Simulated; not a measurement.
All by the program, LDA, independent particles, without spin-orbit coupling, without spin polarisation; meshes and broadenings differ.

Problem. Order these by Drude plasma energy along the first axis, lowest first.
A. HfSi2 (Cmcm), 16.2 Å³ an atom
B. TiSi2 (Fddd), 14.0 Å³ an atom
C. Si2Mo (I4/mmm), 13.4 Å³ an atom
D. Si2W (I4/mmm), 13.5 Å³ an atom

Solution. C (2.31 eV), D (2.61 eV), A (4.20 eV), B (5.18 eV).

For reference: Si2Mo, a metal, with a Drude term, main peak of the conductivity above 1 eV at 5.71 eV; Si2W, a metal, with a Drude term, main peak of the conductivity above 1 eV at 4.99 eV; TiSi2, a metal, with a Drude term, main peak of the conductivity above 1 eV at 5.04 eV; HfSi2, a metal, with a Drude term, main peak of the conductivity above 1 eV at 4.94 eV.

Wall times in the study that this comes from, which may hold more runs than are used here (cutoff 420 eV), on shared hosts:

| run | level | formula | atoms | k-mesh | dense mesh | hardware | wall time |
| --- | --- | --- | --- | --- | --- | --- | --- |
| SCF and bands | PBE | Si2Mo | 3 | 10×10×10 | – | 4 threads of Intel Xeon Platinum 8488C (Sapphire Rapids) | 3.3 s |
| SCF and optical response | LDA | Si2Mo | 3 | 13×13×13 | 16×16×16 | 4 threads of Intel Xeon Platinum 8488C (Sapphire Rapids) | 48 s |
| SCF and bands | PBE | Si2W | 3 | 10×10×10 | – | 4 threads of Intel Xeon 6975P-C (Granite Rapids) | 1.3 s |
| SCF and optical response | LDA | Si2W | 3 | 13×13×13 | 16×16×16 | 4 threads of Intel Xeon 6975P-C (Granite Rapids) | 61 s |
| SCF and bands | PBE | TiSi2 | 6 | 6×6×6 | – | 4 threads of Intel Xeon Platinum 8375C at 2.90GHz (Ice Lake) | 2.4 s |
| SCF and optical response | LDA | TiSi2 | 6 | 6×6×6 | 6×6×6 | 4 threads of Intel Xeon Platinum 8375C at 2.90GHz (Ice Lake) | 42 s |
| SCF and bands | PBE | HfSi2 | 6 | 6×6×6 | – | 4 threads of Arm Neoverse V1 | 8 s |
| SCF and optical response | LDA | HfSi2 | 6 | 6×6×6 | 6×6×6 | 4 threads of Arm Neoverse V1 | 6.5 min |
